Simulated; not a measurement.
**Formation energy and levels of the vacancy V_S in MgS (F-43m)**

Aim: at which Fermi levels does V_S in MgS (F-43m) change its charge? The model is a cell of 54 host atoms with 1 S taken out.

Main program and level: unnamed code; place-levels on r2SCAN runs: charge-transition levels and formation energies with image-charge correction and potential alignment at the atomic sites; PAW set soft_1.

Report form: the programs' logs are mostly left out.

## 1. The structure

The cell holds 53 atoms: 27 Mg and 26 S. Its edges and angles: a = 12.014 Å, b = 12.014 Å, c = 12.014 Å, α = 60.0°, β = 60.0°, γ = 60.0°. It derives from MgS (space group F-43m). Nearest the centre at fractional (0.417, 0.417, 0.417): Mg28 at 2.45 Å, Mg32 at 2.45 Å, Mg44 at 2.45 Å, Mg27 at 2.45 Å, S24 at 4.00 Å, S16 at 4.00 Å, S10 at 4.00 Å, S12 at 4.00 Å.

The host's dielectric constants go in as inputs: 4.14 for the electrons alone, 6.73 with the ions, computed on the host (DFPT, PBEsol, on the r2SCAN cell), and a cell off the functional's own equilibrium shifts the ionic part.

The cell's shortest repeat is 12.0 Å.

## 2. What was run first

A transition level is the Fermi level at which two charge states cost the same, so each charge needs its own total energy, at its own relaxed structure.

Random displacements of about 0.05 Å break the site symmetry at the start, so that the relaxation can reach a distorted minimum if there is one. Forces are taken at one point at (¼, ¼, ¼). The cell holds 1 electron more than the neutral one, with a uniform background that keeps it neutral on the whole. The electron count is odd, so at least one spin is unpaired; this run locks the moment at 1 μB.

The sampling was tested on the host first: at the k-points planned (1x1x1 shifted 0.25 0.25 0.25) its energy lies 0.020 eV an atom from the dense-mesh value, under the bound of 0.02 eV set for this test; that bounds the host's error, not the defect's.

One state's input; the others differ in charge, spin, start and seed, and in occupations where the table says so.

Input file qm1_M1.relax/input.yaml:

```yaml
crystal:
  lattice:
    - [0.0, 8.49516063, 8.49516063]
    - [8.49516063, 0.0, 8.49516063]
    - [8.49516063, 8.49516063, 0.0]
  atoms:
    - { symbol: Mg, position: [0.0, 0.0, 0.0] }
    - { symbol: S, position: [0.08333333, 0.08333333, 0.08333333] }
[... 7 atom lines left out ...]
    - { symbol: S, position: [0.08333333, 0.41666667, 0.41666667] }
[... 1 atom line left out ...]
    - { symbol: S, position: [0.08333333, 0.41666667, 0.75] }
[... 3 atom lines left out ...]
    - { symbol: S, position: [0.08333333, 0.75, 0.41666667] }
    - { symbol: Mg, position: [0.0, 0.66666667, 0.66666667] }
[... 4 atom lines left out ...]
    - { symbol: S, position: [0.41666667, 0.08333333, 0.41666667] }
[... 1 atom line left out ...]
    - { symbol: S, position: [0.41666667, 0.08333333, 0.75] }
[... 1 atom line left out ...]
    - { symbol: S, position: [0.41666667, 0.41666667, 0.08333333] }
    - { symbol: Mg, position: [0.33333333, 0.33333333, 0.33333333] }
    - { symbol: Mg, position: [0.33333333, 0.33333333, 0.66666667] }
    - { symbol: S, position: [0.41666667, 0.41666667, 0.75] }
[... 1 atom line left out ...]
    - { symbol: S, position: [0.41666667, 0.75, 0.08333333] }
    - { symbol: Mg, position: [0.33333333, 0.66666667, 0.33333333] }
    - { symbol: S, position: [0.41666667, 0.75, 0.41666667] }
    - { symbol: Mg, position: [0.33333333, 0.66666667, 0.66666667] }
[... 4 atom lines left out ...]
    - { symbol: S, position: [0.75, 0.08333333, 0.41666667] }
    - { symbol: Mg, position: [0.66666667, 0.0, 0.66666667] }
[... 2 atom lines left out ...]
    - { symbol: S, position: [0.75, 0.41666667, 0.08333333] }
    - { symbol: Mg, position: [0.66666667, 0.33333333, 0.33333333] }
    - { symbol: S, position: [0.75, 0.41666667, 0.41666667] }
    - { symbol: Mg, position: [0.66666667, 0.33333333, 0.66666667] }
[... 6 atom lines left out ...]
    - { symbol: S, position: [0.75, 0.75, 0.75] }
  host:
    repeats: [3, 3, 3]
    atoms:
      - { symbol: Mg, position: [0.0, 0.0, 0.0] }
      - { symbol: S, position: [0.25, 0.25, 0.25] }
total_charge: -1
basis:
  ecutwfc: 500
  xc_grid: 2
hamiltonian:
  xc: r2scan
  pseudopotentials: { kind: paw, paw: { folder: soft_1 } }
kpoints:
  mp_grid: { grid: [1, 1, 1], shift: [0.25, 0.25, 0.25] }
magnetization:
  spin_polarized: true
  initial_magnetization: 1
  spin_locking: { lock_magnetization: hard }
scf:
  occupations: { method: fixed }
  max_iter: 80
output:
  forces: true
  charged_corrections:
    epsilon: 4.14
    static_epsilon: 6.73
    defect_position: [0.416667, 0.416667, 0.416667]
relax:
  f_tol: 0.02
  max_steps: 80
  random_displacement: { amplitude: 0.05, seed: 4059 }
checkpoint:
  write: "../qm1_M1.relax.run"
  compress: false
  write_wavefunctions: true
  write_every: 100000
```

Launch:

```bash
dft run input.yaml --threads 4 --pin off --max-ram 15073MiB --backend cpu --events-out ev --progress --plain --runs-dir out
```

Defect states can disperse in a cell of this size, so the energy is taken again at a 2×2×2 shifted mesh, on the relaxed structure.

The run of this state that the levels use, under r2SCAN:

Input file qm1_M1.point/input.yaml:

```yaml
crystal:
  checkpoint: "../qm1_M1.relax.run"
  host: checkpoint
total_charge: -1
basis:
  ecutwfc: 500
  xc_grid: 2
hamiltonian:
  xc: r2scan
  pseudopotentials: { kind: paw, paw: { folder: soft_1 } }
kpoints:
  mp_grid: { grid: [2, 2, 2], shift: [0.5, 0.5, 0.5] }
magnetization:
  spin_polarized: true
  initial_magnetization: 1
  spin_locking: { lock_magnetization: hard }
scf:
  occupations: { method: fermi_dirac, width: 0.01 }
  max_iter: 80
output:
  forces: true
  eigenvalues: true
  charged_corrections:
    epsilon: 4.14
    static_epsilon: 6.73
    defect_position: [0.416667, 0.416667, 0.416667]
  eigenstates: { localisation: true }
  populations: true
  efg: {}
checkpoint:
  read: "../qm1_M1.relax.run"
  write: "../qm1_M1.point.run"
  compress: false
  write_wavefunctions: false
  write_every: 100000
```

Relaxations under r2SCAN at one point at (¼, ¼, ¼); times on 4 threads of Intel Xeon Platinum 8259CL at 2.50GHz (Skylake/Cascade Lake), shared host:

```
charge  moment (μB)  occupations    outcome  steps  largest displacement against the far atoms (Å)     time
    −1            1        fixed  converged     10                                            0.40   12 min
     0            0        fixed  converged      4                                            0.17  1.7 min
    +1            1        fixed  converged      4                                            0.17  4.6 min
    +2            0        fixed  converged      5                                            0.57  2.8 min
```

Single points under r2SCAN at a 2×2×2 shifted mesh; times on 4 threads of Intel Xeon Platinum 8259CL at 2.50GHz (Skylake/Cascade Lake), shared host:

```
charge  moment (μB)  occupations    outcome     time
    −1            1  fermi-dirac  converged  6.3 min
     0            0  fermi-dirac  converged  2.2 min
    +1            1  fermi-dirac  converged  6.5 min
    +2            0  fermi-dirac  converged  2.2 min
```

Distances (Å) from the ideal centre to the nearest atoms after relaxation with r2SCAN:

```
charge  moment (μB)       1.       2.       3.       4.      5.      6.
    −1            1  Mg 2.12  Mg 2.15  Mg 2.15  Mg 2.20  S 3.89  S 3.89
     0            0  Mg 2.27  Mg 2.28  Mg 2.28  Mg 2.29  S 3.96  S 3.96
    +1            1  Mg 2.60  Mg 2.61  Mg 2.62  Mg 2.62  S 3.99  S 3.99
    +2            0  Mg 3.01  Mg 3.02  Mg 3.02  Mg 3.02  S 4.01  S 4.01
```

## 3. place-levels, r2SCAN

A charged cell interacts with its images and the background, and its potential has another zero than the host's. place-levels removes the first by a point-charge model, screened by the static dielectric constant since the ions have relaxed around the charge, and the second by comparing potentials at atoms far from the defect.

The host is a run of the defect-free crystal in the same cutoffs, grids and k-points, so that basis and sampling errors cancel in part in the differences. The host is run in a cell of 2 atoms on a matching mesh. Its band edges are searched through the zone by a band path, so the gap is smaller than, or equal to, that on the mesh. Chemical potentials are energies per atom of S (S12 rings, Pnnm, not the stable S8 form), run with the same functional and cutoff.

Input file levels.point.yaml:

```yaml
host:
  run: host.point.run
states: [qm1_M1.point.run, q0.point.run, qp1_M1.point.run, qp2.point.run]
geometry_from:
  qm1_M1.point.run: qm1_M1.relax.run
  q0.point.run: q0.relax.run
  qp1_M1.point.run: qp1_M1.relax.run
  qp2.point.run: qp2.relax.run
  host.point.run: host.relax.run
chemical_potentials:
  S:
    energy: -905.804739
    dataset: "<sha256 of the dataset>"
epsilon: 4.14
static_epsilon: 6.73
vertical:
  - { from: qm1_M1.point.run, to: qm1_M1.point_neutral.run }
  - { from: qp1_M1.point.run, to: qp1_M1.point_neutral.run }
  - { from: qp2.point.run, to: qp2.point_neutral.run }
```

Launch:

```bash
dft place-levels levels.point.yaml -- --threads 4 --pin off --max-ram 15073MiB
```

Wall time 0.65 s (4 threads of Intel Xeon Platinum 8259CL at 2.50GHz (Skylake/Cascade Lake), shared host).

Under r2SCAN the gap is 4.14 eV, (+2/+1) 1.81, (+1/0) 2.03, (0/−1) 4.15 (outside the gap) eV.

Levels between the charges placed, in eV above the valence top:

```
        gap (eV)  (+2/+1)  (+1/0)  (0/−1)
r2SCAN      4.14     1.81    2.03    4.15
```

Corrections by state:

```
charge  moment (μB)  image terms and alignment (eV)  band filling (eV)  ε used  over the lowest of its charge, as the program ranks them, band filling apart (eV)
    +2          0.0                           0.724                  -    6.73                                                                              0.000
    +1          1.0                           0.111                  -    6.73                                                                              0.000
     0          0.0                           0.000                  -       -                                                                              0.000
    −1          1.0                           0.413                  -    6.73                                                                              0.000
```

The charged structures listed were also run neutral, and place-levels reads from each pair, by the potential or the spins, how wide the charge is by which they differ; that can be the carrier of either run.

```
charge  rms radius (Å)  spread where it is widest against the cell (Å)  wide from (Å)  reading
    +2             2.3                                            1.30           1.70   narrow
    +1             0.8                                            0.46           1.70   narrow
    −1             2.1                                            1.23           1.70   narrow
```

The neutral runs of these pairs need not share the spin of the lowest neutral state, and very wide values only mean spread over the cell.

From the program's caveats on the states, each cut to its opening words:

- charge +2: it parts from the run that its charge is read beside by 2 carriers, of which the mean alone is read, by its potential at epsilon 4.14, taken for that of held [...]
- charge +2: its alignment with the host at atomic sites is doubtful: the mean over the far sites moves by -0.1803 eV from their farther parts to their nearer, more than [...]
- charge +1 (1 μB): its alignment with the host at atomic sites is doubtful: the mean over the far sites moves by -0.1083 eV from their farther parts to their nearer, more than [...]
- charge +1 (1 μB), −1 (1 μB): flagged: stability check not made
- charge 0: its alignment with the host at atomic sites is doubtful: the mean over the far sites moves by -0.0706 eV from their farther parts to their nearer, more than [...]

The host's formation energy from the elements is -1.647 eV per atom; it sets how far the chemical potentials can move.

Limit set by the element alone; other compounds of these elements are not counted. Chemical potentials from the elements' reference states: Mg 0.00 eV, S -3.29 eV. Formation energies (Mg-rich), with the Fermi level at the valence top and at the conduction bottom (gap 4.14 eV):

```
charge  at valence top (eV)  at conduction bottom (eV)  correction included (eV)
    +2                -2.31                       5.98                      0.72
    +1                -0.50                       3.65                      0.11
     0                 1.54                       1.54                      0.00
    −1                 5.69                       1.54                      0.41
```

| Fermi level (eV) | lowest formation energy (eV) |
| --- | --- |
| 0.00 | -2.31 |
| 0.38 | -1.55 |
| 0.75 | -0.80 |
| 1.13 | -0.05 |
| 1.51 | 0.70 |
| 1.88 | 1.39 |
| 2.26 | 1.54 |
| 2.64 | 1.54 |
| 3.01 | 1.54 |
| 3.39 | 1.54 |
| 3.77 | 1.54 |
| 4.14 | 1.54 |

Limit set by the element alone; other compounds of these elements are not counted. Chemical potentials from the elements' reference states: S 0.00 eV, Mg -3.29 eV. Formation energy by charge state (S-rich; gap 4.14 eV):

```
charge  at valence top (eV)  at conduction bottom (eV)  correction included (eV)
    +2                 0.99                       9.27                      0.72
    +1                 2.80                       6.94                      0.11
     0                 4.83                       4.83                      0.00
    −1                 8.98                       4.84                      0.41
```

Fermi level (eV), lowest formation energy (eV) and a bar from the least value:
```
     0.00       0.99 
     0.38       1.74 ######
     0.75       2.49 ############
     1.13       3.25 ##################
     1.51       4.00 #######################
     1.88       4.68 #############################
     2.26       4.83 ##############################
     2.64       4.83 ##############################
     3.01       4.83 ##############################
     3.39       4.83 ##############################
     3.77       4.83 ##############################
     4.14       4.83 ##############################
```

## 4. The same at the relaxations' own k-points

The relaxations' own energies give the levels at their sampling, for comparison.

Input file levels.relax_mesh.yaml:

```yaml
host:
  run: host.relax.run
states: [qm1_M1.relax.run, q0.relax.run, qp1_M1.relax.run, qp2.relax.run]
chemical_potentials:
  S:
    energy: -905.804739
    dataset: "<sha256 of the dataset>"
```

Launch:

```bash
dft place-levels levels.relax_mesh.yaml -- --threads 4 --pin off --max-ram 15073MiB
```

Elapsed: 0.19 s, on 4 threads.

Levels between neighbouring charges, in eV above the valence top:

```
                        gap (eV)  (+2/+1)  (+1/0)  (0/−1)
one point at (¼, ¼, ¼)      4.13     1.69    1.92    4.21
  a 2×2×2 shifted mesh      4.14     1.81    2.03    4.15
```

Going from one point at (¼, ¼, ¼) to a 2×2×2 shifted mesh moves the levels that carry no band-filling term by up to 0.13 eV and formation energies against the elements by up to 0.29 eV.

## 5. place-levels, PBEsol

PBEsol on the same structure is run to see how far the result rests on the functional, though not on the errors that semilocal functionals share; the sampling changes too, to one point at (¼, ¼, ¼), so differences hold both changes.

Input file qm1_M1.pbesol/input.yaml:

```yaml
crystal:
  checkpoint: "../qm1_M1.relax.run"
  host: checkpoint
total_charge: -1
basis:
  ecutwfc: 420
  xc_grid: 2
hamiltonian:
  xc: pbesol
  pseudopotentials: { kind: paw, paw: { folder: soft_1 }, xc_functional: pbe }
kpoints:
  mp_grid: { grid: [1, 1, 1], shift: [0.25, 0.25, 0.25] }
magnetization:
  spin_polarized: true
  initial_magnetization: 1
  spin_locking: { lock_magnetization: hard }
scf:
  occupations: { method: fermi_dirac, width: 0.01 }
  max_iter: 80
output:
  forces: true
  eigenvalues: true
  charged_corrections:
    epsilon: 4.14
    static_epsilon: 6.73
    defect_position: [0.416667, 0.416667, 0.416667]
  eigenstates: { localisation: true }
  populations: true
  efg: {}
checkpoint:
  write: "../qm1_M1.pbesol.run"
  compress: false
  write_wavefunctions: false
  write_every: 100000
```

It took 49 s on 4 threads; peak memory 3.3 GiB; 3.1 min of CPU time.

Input file levels.pbesol.yaml:

```yaml
host:
  run: host.pbesol.run
states: [qm1_M1.pbesol.run, q0.pbesol.run, qp1_M1.pbesol.run, qp2.pbesol.run]
geometry_from:
  qm1_M1.pbesol.run: qm1_M1.relax.run
  q0.pbesol.run: q0.relax.run
  qp1_M1.pbesol.run: qp1_M1.relax.run
  qp2.pbesol.run: qp2.relax.run
  host.pbesol.run: host.relax.run
chemical_potentials:
  S:
    energy: -884.879195
    dataset: "<sha256 of the dataset>"
```

Launch:

```bash
dft place-levels levels.pbesol.yaml -- --threads 4 --pin off --max-ram 15073MiB
```

The job ended after 0.31 s (4 threads).

Under PBEsol the gap is 3.28 eV, (+2/+1) 1.46, (+1/0) 1.52, (0/−1) 3.61 (outside the gap) (with band filling) eV.

## 6. What a wrong or other choice does

In this try the input is made faulty on purpose, to show what that does.

A choice is tested by changing it alone.

levels.try0.yaml is levels.point.yaml with these lines changed:

```diff
-epsilon: 4.14
-static_epsilon: 6.73
+epsilon: 1.0001
+static_epsilon: 1.0001
```

Launch:

```bash
dft place-levels levels.try0.yaml -- --threads 4 --pin off --max-ram 15073MiB
```

The job ended after 0.57 s (4 threads of Intel Xeon Platinum 8259CL at 2.50GHz (Skylake/Cascade Lake), shared host).

The change: no screening of the image charge.

Levels in eV above the valence top; the changed ones are not the defect's:

```
           gap (eV)  (+2/+1)  (+1/0)  (0/−1)
  changed      4.14    -1.09    0.93    4.56
as set up      4.14     1.81    2.03    4.15
```

The largest shift is 2.90 eV, band-filling terms included.

## 7. Another choice

Another version of the file is tried.

levels.try1.yaml is levels.point.yaml with these lines changed:

```diff
+defect_position:
+  qm1_M1.point.run: [0.6667, 0.6667, 0.6667]
+  qp1_M1.point.run: [0.5367, 0.5367, 0.5367]
+  qp2.point.run: [0.9167, 0.9167, 0.9167]
```

Launch:

```bash
dft place-levels levels.try1.yaml -- --threads 4 --pin off --max-ram 15073MiB
```

Wall time 0.55 s (4 threads of Intel Xeon Platinum 8259CL at 2.50GHz (Skylake/Cascade Lake), shared host).

The change: the charge placed away from the defect.

No levels were formed: the file was rejected.

## 8. Side by side

Levels between neighbouring charges, in eV above each run's own valence top:

```
                                        gap (eV)  (+2/+1)  (+1/0)  (0/−1)  CPU time a state at this stage (restarts are quicker than cold starts)
            r2SCAN, 2×2×2 shifted mesh      4.14     1.81    2.03    4.15                                                                  16 min
PBEsol on r2SCAN structures, (¼, ¼, ¼)      3.28     1.46    1.52    3.61                                                                 2.2 min
```

## 9. Summary of results

| Property | Result |
| --- | --- |
| gap of the host | 4.14 eV (r2SCAN) |
| level (plus 2/plus 1) | 1.81 eV above the valence top |
| level (plus 1/0) | 2.03 eV above the valence top |
| level (0/minus 1) | 4.15 eV above the valence top, past the conduction bottom |
| lowest of the charges placed, just above the valence top (0.02 eV) | +2 |
| lowest of the charges placed, just below the conduction bottom (0.02 eV) | 0 |
| lowest formation energy at mid-gap of the charges run, Mg-rich | 1.54 eV |
| lowest formation energy at mid-gap of the charges run, S-rich | 4.83 eV |

In words: Of the charges placed (−1, 0, +1 and +2), the lowest changes at 1.81 eV (+2/+1) and 2.03 eV (+1/0) above the valence top, in a gap of 4.14 eV. (0/−1) lies 0.01 eV from a band edge, less than the doubt on such levels. Charges above +2 were not placed, so these runs say nothing of levels that involve them. States placed: +2 at 0 μB; +1 at 1 μB; 0 at 0 μB; −1 at 1 μB. Other spin states or structures, where not listed, weren't placed. Going from one point at (¼, ¼, ¼) to a 2×2×2 shifted mesh moves the levels that carry no band-filling term by up to 0.13 eV and formation energies against the elements by up to 0.29 eV. The program doubts the alignment of potentials for at least one state, a sign that the cell is small. Limits: r2SCAN makes the gap too small and tends to spread out bound carriers.

[Logs are printed without paths, hosts, clocks, repeated set-up lines and the standing remarks that a program may print on its own settings, such as how far it seeks lower states.]

[Hosts, paths, dates, database ids (printed as entryN), source tags and the programs' standing remarks are cut or masked in the printed files.]

[Where a table of states has a column of steps, it counts the stored structures, which are thinned; the runs took as many ionic steps or more.]

[A defect's name tells the site on which it was built; relaxed atoms can leave that site.]

[For some hosts the program warned that the k-mesh of the response run may be too coarse for force constants and the static dielectric constant; such warnings are not shown here.]
